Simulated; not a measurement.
**Charge state −2 of Tl_Al in Al2O3 (R-3c)**

Wanted: the geometry of Tl_Al at charge −2 in Al2O3 (R-3c), and the states that it brings. We take a cell of 80 host atoms with 1 Al taken out and 1 Tl put in.

Calculated with an electronic-structure code; plane-wave PAW DFT, PBEsol; relaxation and single points of a defect supercell at fixed charge in a uniform background.

**1. The starting structure**

The cell holds 80 atoms: 31 Al, 1 Tl and 48 O. Its edges and angles: a = 10.278 Å, b = 10.278 Å, c = 10.278 Å, α = 55.3°, β = 55.3°, γ = 55.3°. It derives from Al2O3 (space group R-3c). Nearest the centre at fractional (0.426, 0.426, 0.426): Tl2 at 0.00 Å, O49 at 1.86 Å, O20 at 1.86 Å, O26 at 1.86 Å, O47 at 1.97 Å, O25 at 1.97 Å, O18 at 1.97 Å, Al1 at 2.66 Å. The cell carries charge −2.

Structure file:

```xyz
80
Lattice="4.7733 2.7559 8.6752 -4.7733 2.7559 8.6752 0.0000 -5.5117 8.6752" Properties=species:S:1:pos:R:3 pbc="T T T"
Al    0.0000    0.0000    8.4317
Tl    0.0000    0.0000   11.0876
Al    0.0000    0.0000    1.9253
Al    0.0000    0.0000    4.5811
O     0.9268   -1.3779    5.4220
O     1.6567    0.1137    7.5908
O    -1.6567   -0.1137    5.4220
O     0.7299    1.4916    5.4220
O    -0.7299   -1.4916    7.5908
O    -0.9268    1.3779    7.5908
Al    0.0000   -2.7559   12.7694
Al    0.0000   -2.7559   15.4252
Al    0.0000   -2.7559    6.2629
Al    0.0000   -2.7559    8.9188
O     0.9268   -4.1338    9.7597
O     1.6567   -2.6422   11.9285
O    -1.6567   -2.8696    9.7597
O     0.7299   -1.2642    9.7597
O    -0.7299   -4.2475   11.9285
O    -0.9268   -1.3779   11.9285
Al   -2.3867    1.3779   12.7694
Al   -2.3867    1.3779   15.4252
Al   -2.3867    1.3779    6.2629
Al   -2.3867    1.3779    8.9188
O    -1.4598    0.0000    9.7597
O    -0.7299    1.4916   11.9285
O    -4.0434    1.2642    9.7597
O    -1.6567    2.8696    9.7597
O    -3.1166   -0.1137   11.9285
O    -3.3135    2.7559   11.9285
Al   -2.3867   -1.3779   17.1070
Al   -2.3867   -1.3779   19.7628
Al   -2.3867   -1.3779   10.6005
Al   -2.3867   -1.3779   13.2564
O    -1.4598   -2.7559   14.0973
O    -0.7299   -1.2642   16.2661
O    -4.0434   -1.4916   14.0973
O    -1.6567    0.1137   14.0973
O    -3.1166   -2.8696   16.2661
O    -3.3135    0.0000   16.2661
Al    2.3867    1.3779   12.7694
Al    2.3867    1.3779   15.4252
Al    2.3867    1.3779    6.2629
Al    2.3867    1.3779    8.9188
O     3.3135    0.0000    9.7597
O     4.0434    1.4916   11.9285
O     0.7299    1.2642    9.7597
O     3.1166    2.8696    9.7597
O     1.6567   -0.1137   11.9285
O     1.4598    2.7559   11.9285
Al    2.3867   -1.3779   17.1070
Al    2.3867   -1.3779   19.7628
Al    2.3867   -1.3779   10.6005
Al    2.3867   -1.3779   13.2564
O     3.3135   -2.7559   14.0973
O     4.0434   -1.2642   16.2661
O     0.7299   -1.4916   14.0973
O     3.1166    0.1137   14.0973
O     1.6567   -2.8696   16.2661
O     1.4598    0.0000   16.2661
Al    0.0000    2.7559   17.1070
Al    0.0000    2.7559   19.7628
Al    0.0000    2.7559   10.6005
Al    0.0000    2.7559   13.2564
O     0.9268    1.3779   14.0973
O     1.6567    2.8696   16.2661
O    -1.6567    2.6422   14.0973
O     0.7299    4.2475   14.0973
O    -0.7299    1.2642   16.2661
O    -0.9268    4.1338   16.2661
Al    0.0000    0.0000   21.4446
Al    0.0000    0.0000   24.1004
Al    0.0000    0.0000   14.9382
Al    0.0000    0.0000   17.5940
O     0.9268   -1.3779   18.4349
O     1.6567    0.1137   20.6037
O    -1.6567   -0.1137   18.4349
O     0.7299    1.4916   18.4349
O    -0.7299   -1.4916   20.6037
O    -0.9268    1.3779   20.6037
```

Screening for the image-charge correction: ε∞ = (3.29, 3.29, 3.26), ε0 = (9.66, 9.66, 11.75), from a response run on this crystal (DFPT, PBEsol) at that run's own cell.

The cell's shortest repeat is 9.5 Å.

**2. Geometry, PBEsol**

Each atom starts 0.05 Å or so off its site in a random direction: a symmetric start keeps its symmetry, and would miss off-centre moves and Jahn–Teller distortions. Forces are taken at one point at (¼, ¼, ¼). The cell holds 2 electrons more than the neutral one, with a uniform background that keeps it neutral on the whole.

The input, qm2.relax/input.yaml:

```yaml
crystal:
  lattice:
    - [2.38665266, 1.37793456, 4.33762254]
    - [-2.38665266, 1.37793456, 4.33762254]
    - [0.0, -2.75586912, 4.33762254]
  atoms:
    - { symbol: Al, position: [0.6479532, 0.6479532, 0.6479532] }
    - { symbol: Al, position: [0.8520468, 0.8520468, 0.8520468] }
    - { symbol: Al, position: [0.1479532, 0.1479532, 0.1479532] }
    - { symbol: Al, position: [0.3520468, 0.3520468, 0.3520468] }
    - { symbol: O, position: [0.44416831, 0.05583169, 0.75] }
    - { symbol: O, position: [0.94416831, 0.25, 0.55583169] }
    - { symbol: O, position: [0.05583169, 0.75, 0.44416831] }
    - { symbol: O, position: [0.75, 0.44416831, 0.05583169] }
    - { symbol: O, position: [0.25, 0.55583169, 0.94416831] }
    - { symbol: O, position: [0.55583169, 0.94416831, 0.25] }
  supercell: [2, 2, 2]
  defects: [{ substitution: { at: 1, symbol: Tl } }]
total_charge: -2
basis:
  ecutwfc: 420
  xc_grid: 2
hamiltonian:
  xc: pbesol
  pseudopotentials: { kind: paw, paw: { folder: soft_1 }, xc_functional: pbe }
kpoints:
  mp_grid: { grid: [1, 1, 1], shift: [0.25, 0.25, 0.25] }
scf:
  occupations: { method: fixed }
  max_iter: 100
output:
  forces: true
  charged_corrections: { epsilon: [3.29, 3.29, 3.26], static_epsilon: [9.66, 9.66, 11.75] }
relax:
  f_tol: 0.02
  max_steps: 80
  random_displacement: { amplitude: 0.05, seed: 5009 }
checkpoint:
  write: "../qm2.relax.run"
  compress: false
  write_wavefunctions: true
  write_every: 100000
```

Started as:

```console
$ dft run input.yaml --threads 4 --pin off --max-ram 7536MiB --backend cpu --events-out ev --progress --plain --runs-dir out
```

Numbers of over 12 decimals in the logs are rounded to 6 here.

The program printed:

```text
[... repeated set-up lines and file paths are left out, and long positions are rounded to six places ...]
Engine: dft, aarch64-unknown-linux-gnu
Pseudopotentials: kind: paw
Pseudopotential: Al, paw, valence charge 3, recommended cutoff 420 eV (normal), soft_1/Al.paw
Pseudopotential: Tl, paw, valence charge 13, recommended cutoff 420 eV (normal), soft_1/Tl.paw
Pseudopotential: O, paw, valence charge 6, recommended cutoff 420 eV (normal), soft_1/O.paw
Functional definition: PBEsol
  exchange = pbesol_x
  correlation = pbesol_c
Crystal: 80 atoms, lattice volume = 684.717 Å³
Basis set: ecut = 420 eV, 13355 PW (Γ), exchange–correlation on 144×144×144 points (8 copies of the dense FFT grid, shifted against one another)
Bands: 278, of which v1, the nominal top of the filled ones, is band 198 counted from 1 (197 counted from 0)
Symmetry: 1 space group operations
k-points: 1
Non-local potential: Al, projectors of the file, l = 0: 2, l = 1: 2, l = 2: 1
Non-local potential: Tl, projectors of the file, l = 0: 2, l = 1: 2, l = 2: 2, l = 3: 1
Non-local potential: O, projectors of the file, l = 0: 2, l = 1: 2, l = 2: 1
PAW form: soft (Blöchl's): semilocal exchange-correlation on the pseudo side does not see the compensation charge
PAW frozen core: Al, regenerated for the run's functional, and the local potential with it (the file was generated under x = pbe(κ = 0.804, μ = 0.219515), c = pbe(β = 0.066725))
PAW frozen core: Tl, regenerated for the run's functional, and the local potential with it (the file was generated under x = pbe(κ = 0.804, μ = 0.219515), c = pbe(β = 0.066725))
PAW frozen core: O, regenerated for the run's functional, and the local potential with it (the file was generated under x = pbe(κ = 0.804, μ = 0.219515), c = pbe(β = 0.066725))
PAW one-centre angular grid: Al, 110 points (default); XC on 64 Gauss nodes
PAW one-centre angular grid: Tl, 590 points (default); XC on 64 Gauss nodes
PAW one-centre angular grid: O, 110 points (default); XC on 64 Gauss nodes
Initial density: superposition of atomic densities (chi_scale 0.1, normalization cell, long waves kept (reshape's long-wave potential 0.47 eV rms))
Initial wavefunctions: pseudopotential atomic-orbital guess
Functional: x = pbesol(κ = 0.804, μ = 0.123457), c = pbesol(β = 0.046)
SCF iter   1: F=—  HF=-54585.131415 eV  |F-HF|=—  |Δ(HF+E_count)|=         —  Δρ=1.09e-1  dr2=8.98e1  ethr=3.10e-3  ⟨swp⟩=5.0  Hψ=905  notcnv=0  defer=78
preconditioner: auto → Resta (q_TF=auto, 2.490 Å⁻¹)  ε∞=3.4  [insulator: Δε(μ)=1.488 eV  Ē_g=18.390 eV  n_scr=174 (ndim 8)  ℏωp=28.2 eV  f_vac=0.000  ε∞_Penn≈3.4]
SCF iter   2: F=—  HF=-54562.614900 eV  |F-HF|=—  |Δ(HF+E_count)|=    2.25e1  Δρ=3.98e-2  dr2=6.17e0  ethr=3.10e-3  ⟨swp⟩=4.0  Hψ=493  notcnv=0  defer=77
SCF iter   3: F=—  HF=-54561.143567 eV  |F-HF|=—  |Δ(HF+E_count)|=    1.47e0  Δρ=1.89e-2  dr2=1.43e0  ethr=1.56e-3  ⟨swp⟩=2.0  Hψ=292  notcnv=0  defer=77
SCF iter   4: F=—  HF=-54560.870790 eV  |F-HF|=—  |Δ(HF+E_count)|=   2.73e-1  Δρ=4.85e-3  dr2=1.14e-1  ethr=3.62e-4  ⟨swp⟩=3.0  Hψ=352  notcnv=0  defer=78
SCF iter   5: F=—  HF=-54560.848235 eV  |F-HF|=—  |Δ(HF+E_count)|=   2.26e-2  Δρ=1.09e-3  dr2=5.10e-3  ethr=2.87e-5  ⟨swp⟩=3.0  Hψ=482  notcnv=0  defer=78
SCF iter   6: F=—  HF=-54560.850575 eV  |F-HF|=—  |Δ(HF+E_count)|=   2.34e-3  Δρ=3.33e-4  dr2=5.75e-4  ethr=1.29e-6  ⟨swp⟩=2.0  Hψ=353  notcnv=0  defer=78
SCF iter   7: F=—  HF=-54560.850849 eV  |F-HF|=—  |Δ(HF+E_count)|=   2.74e-4  Δρ=1.73e-4  dr2=1.53e-4  ethr=1.45e-7  ⟨swp⟩=2.0  Hψ=390  notcnv=0  defer=78
SCF iter   8: F=-54560.850825 eV  HF=-54560.850826 eV  |F-HF|=2.39e-7  |Δ(HF+E_count)|=   2.28e-5  Δρ=3.85e-5  dr2=9.34e-6  ethr=2.53e-9  ⟨swp⟩=3.0  Hψ=1060  notcnv=0
SCF 1 converged in 8 iterations: F = -54560.850825 eV  dr2 = 9.34e-6
  greatest PAW one-centre occupation: 0.988 electrons in one spin orbital (limit 2), on the Tl atom at site 1 (counted from 0), in its partial waves of l = 2
relax step   1: F+E_penalty+E_count = -54560.85082548 eV  Δ(F+E_penalty+E_count) = +0.000e0 eV  max|allowed force component| = 1.023e1 eV/Å  Δτ_max = 0.0000 Å  (8 SCF iters, dr2 threshold 1.00e-5 eV, accepted)
[... the SCF cycles and remarks between the steps are left out from here to the last step ...]
relax step   2: F+E_penalty+E_count = -54567.02924625 eV  Δ(F+E_penalty+E_count) = -6.178e0 eV  max|allowed force component| = 3.795e0 eV/Å  Δτ_max = 0.1974 Å  (6 SCF iters, dr2 threshold 1.00e-4 eV, accepted)
relax step   3: F+E_penalty+E_count = -54570.42267589 eV  Δ(F+E_penalty+E_count) = -3.393e0 eV  max|allowed force component| = 1.974e0 eV/Å  Δτ_max = 0.1986 Å  (7 SCF iters, dr2 threshold 1.00e-4 eV, accepted)
relax step   4: F+E_penalty+E_count = -54571.27490475 eV  Δ(F+E_penalty+E_count) = -8.522e-1 eV  max|allowed force component| = 1.163e0 eV/Å  Δτ_max = 0.1975 Å  (6 SCF iters, dr2 threshold 1.00e-4 eV, accepted)
relax step   5: F+E_penalty+E_count = -54571.57860558 eV  Δ(F+E_penalty+E_count) = -3.037e-1 eV  max|allowed force component| = 6.975e-1 eV/Å  Δτ_max = 0.2000 Å  (6 SCF iters, dr2 threshold 1.00e-4 eV, accepted)
relax step   6: F+E_penalty+E_count = -54571.66010599 eV  Δ(F+E_penalty+E_count) = -8.150e-2 eV  max|allowed force component| = 1.603e-1 eV/Å  Δτ_max = 0.0523 Å  (5 SCF iters, dr2 threshold 1.00e-4 eV, accepted)
relax step   7: F+E_penalty+E_count = -54571.66463056 eV  Δ(F+E_penalty+E_count) = -4.525e-3 eV  max|allowed force component| = 2.827e-2 eV/Å  Δτ_max = 0.0194 Å  (5 SCF iters, dr2 threshold 1.61e-6 eV, accepted)
SCF iter   1: F=—  HF=-54571.664468 eV  |F-HF|=—  |Δ(HF+E_count)|=         —  Δρ=1.65e-4  dr2=2.06e-4  ethr=1.47e-6  ⟨swp⟩=4.0  Hψ=529  notcnv=0  defer=78
SCF iter   2: F=—  HF=-54571.664405 eV  |F-HF|=—  |Δ(HF+E_count)|=   6.36e-5  Δρ=8.22e-5  dr2=4.20e-5  ethr=5.21e-8  ⟨swp⟩=2.0  Hψ=436  notcnv=0  defer=75
SCF iter   3: F=—  HF=-54571.664889 eV  |F-HF|=—  |Δ(HF+E_count)|=   4.84e-4  Δρ=2.52e-5  dr2=3.12e-6  ethr=1.06e-8  ⟨swp⟩=2.0  Hψ=357  notcnv=0  defer=75
SCF iter   4: F=—  HF=-54571.664888 eV  |F-HF|=—  |Δ(HF+E_count)|=   5.34e-7  Δρ=8.77e-6  dr2=3.74e-7  ethr=7.88e-10  ⟨swp⟩=2.0  Hψ=385  notcnv=0  defer=75
SCF iter   5: F=-54571.664888 eV  HF=-54571.664888 eV  |F-HF|=1.91e-9  |Δ(HF+E_count)|=   6.39e-8  Δρ=1.86e-6  dr2=1.73e-8  ethr=2.53e-11  ⟨swp⟩=4.0  Hψ=791  notcnv=0
SCF 8 converged in 5 iterations: F = -54571.664888 eV  dr2 = 1.73e-8
relax step   8: F+E_penalty+E_count = -54571.66488793 eV  Δ(F+E_penalty+E_count) = -2.574e-4 eV  max|allowed force component| = 5.297e-3 eV/Å  Δτ_max = 0.0023 Å  (5 SCF iters, accepted)
NSCF: frozen V_eff on 1 k-points
the band table was solved once a step of the walk had ended and its energy, with any forces and stress, was formed, with the checks that follow a solve (1425 applications of the Hamiltonian). They found nothing against the state; [...]
SCF converged after 5 iterations
Free energy (F): -54571.664888 eV
Harris-Foulkes:  -54571.664888 eV  (|F-HF|=1.91e-9)
Internal energy: -54571.664888 eV  (E = F + TS)
E sigma→0 (E₀):  -54571.664888 eV
Fermi energy:    11.810722 eV
--- Per-component energies (eV) ---
  E_band       = 605.098438
  E_kinetic    = 9399.980151
  E_local      = -16317.992806  (includes V_loc(G=0)·N_el)
  E_nonlocal   = 3150.747675
  E_hartree    = 6195.267608
  E_xc         = -4858.044202
  E_vxc        = -5548.093592  (∫ρ·V_xc dr)
  E_paw        = -31766.999089  (= ΣΔE_a)
  E_vpaw       = -2470.115832  (= ΣTr[D̂ρ^β])
  E_aug_tail   = 0.038115  (compensation charges beyond the density's cutoff)
  E_ewald      = -20376.987804
  E_core_change = 2.325463  (= ΣΔE_core)
  E_smearing   = -0.000000  (= −TS)
  E_closure    = 0.000000  (closes the sum)
  E_deformation_potential = -37.726888  (in the stress; not in F)
  Σ components = -54571.664888   (vs F -54571.664888, Δ=0.00e0)
--- Forces (eV/Å), atoms counted from 1 ---
  atom   1  Al     0.00008730     0.00001749     0.00206528
  atom   2  Tl     0.00050785     0.00028213     0.00529715
  [... 15 atoms left out ...]
  atom  18  O      0.00177218    -0.00263450    -0.00343274
  [... 1 atom left out ...]
  atom  20  O      0.00093766     0.00359706    -0.00196896
  [... 4 atoms left out ...]
  atom  25  O     -0.00331792    -0.00025219    -0.00326340
  atom  26  O      0.00272242    -0.00252219    -0.00216282
  [... 20 atoms left out ...]
  atom  47  O      0.00151291     0.00317272    -0.00366950
  [... 1 atom left out ...]
  atom  49  O     -0.00362696    -0.00131350    -0.00221670
  [... 3 atoms left out ...]
  atom  53  Al    -0.00203649     0.00157369     0.00266168
  [... 9 atoms left out ...]
  atom  63  Al    -0.00058290    -0.00273006     0.00267968
  [... 17 atoms left out ...]
  max |Σ_I F_I| component: 2.04e-5 eV/Å
--- Charged-cell corrections in eV (Makov–Payne, q = -2.000 e, ε = [9.660, 9.660, 11.750]) ---
  F (periodic)     = -54571.664888  (uncorrected; the corrections below are reported, never added to it)
  E_corr1          = +0.915199  (monopole, q²α_M/2ε̄L, of the cell on which ε is isotropic)
  F Makov-Payne    = -54570.749689  (F + E_corr1; no measured alignment; for a localised charge, not one spread in a band: unchecked)
  no potential alignment in this run, which stands beside a crystal: run the host's input off dft write-host-input, and read the two finished runs by dft place-levels (neither reads a slab, a wire or a sheet, whose cell leaves a vacuum)
--- Band table (eV) ---
  k-point 0: bands = ["-11.3614", "-10.8356", "-10.4385", "-10.4034", [... 270 left out ...] "20.8872", "20.8954", "20.8998", "20.9631"]
--- Relaxed structure (8 steps of the walk, 8 accepted, 0 SCFs on fresh bases) ---
  F+E_penalty+E_count = -54571.66488793 eV   max|allowed force component| = 5.297e-3 eV/Å
  atoms:
    - { symbol: Al, position: [0.328985, 0.330120, 0.329066] }
    - { symbol: Tl, position: [0.447838, 0.448979, 0.447928] }
    [... 15 atoms left out ...]
    - { symbol: O, position: [0.376478, 0.201808, 0.530444] }
    [... 1 atom left out ...]
    - { symbol: O, position: [0.221890, 0.472172, 0.681677] }
    [... 4 atoms left out ...]
    - { symbol: O, position: [0.200675, 0.531498, 0.376558] }
    - { symbol: O, position: [0.471037, 0.682724, 0.221980] }
    [... 20 atoms left out ...]
    - { symbol: O, position: [0.530365, 0.377611, 0.200761] }
    [... 1 atom left out ...]
    - { symbol: O, position: [0.681596, 0.223034, 0.471110] }
    [... 3 atoms left out ...]
    - { symbol: Al, position: [0.573943, 0.073546, 0.570783] }
    [... 9 atoms left out ...]
    - { symbol: Al, position: [0.570708, 0.575075, 0.072489] }
    [... 17 atoms left out ...]
```

Elapsed: 73 s, on 4 threads of Arm Neoverse V1, shared host; peak memory 1.4 GiB; 4.5 min of CPU time.

Step by step:

| step | energy less that of the first step (eV) | largest force component (eV/Å) |
| --- | --- | --- |
| 1 | 0.0000 | 10.2347 |
| 2 | -6.1784 | 3.7949 |
| 3 | -9.5719 | 1.9737 |
| 4 | -10.4241 | 1.1631 |
| 5 | -10.7278 | 0.6975 |
| 6 | -10.8093 | 0.1603 |
| 7 | -10.8138 | 0.0283 |
| 8 | -10.8141 | 0.0053 |

The atoms that moved most (Å, from the sites as typed, ahead of the random displacement, the mean shift of all atoms taken out):

| atom | dx | dy | dz | length |
| --- | --- | --- | --- | --- |
| Tl2 | 0.000 | 0.000 | 0.579 | 0.579 |
| O20 | -0.262 | -0.469 | 0.007 | 0.538 |
| O49 | 0.538 | 0.007 | 0.007 | 0.538 |
| O26 | -0.275 | 0.462 | 0.007 | 0.538 |
| O18 | 0.109 | -0.068 | -0.140 | 0.190 |
| O25 | -0.114 | -0.060 | -0.140 | 0.190 |
| O47 | 0.005 | 0.129 | -0.140 | 0.190 |
| O76 | -0.121 | -0.075 | -0.025 | 0.145 |

The largest force component ends at 0.0053 eV/Å, within the tolerance of 0.02 eV/Å. The energy fell by 10.81 eV, counted from the randomly displaced start.

Neighbours of Tl2 at the end:

| atom | distance (Å) |
| --- | --- |
| O26 | 2.213 |
| O20 | 2.213 |
| O49 | 2.213 |
| O47 | 2.583 |
| O25 | 2.583 |
| O18 | 2.583 |
| O57 | 2.922 |
| O38 | 2.922 |
| O65 | 2.922 |
| Al33 | 2.966 |
| Al53 | 2.966 |
| Al63 | 2.966 |

(Part 1 of 2 ends here.)

[Logs are printed without paths, hosts, clocks, repeated set-up lines and the standing remarks that a program may print on its own settings, such as how far it seeks lower states.]

[Hosts, paths, dates, database ids (printed as entryN), source tags and the programs' standing remarks are cut or masked in the printed files.]

[A defect's name tells the site on which it was built; relaxed atoms can leave that site.]

[For some hosts the program warned that the k-mesh of the response run may be too coarse for force constants and the static dielectric constant; such warnings are not shown here.]
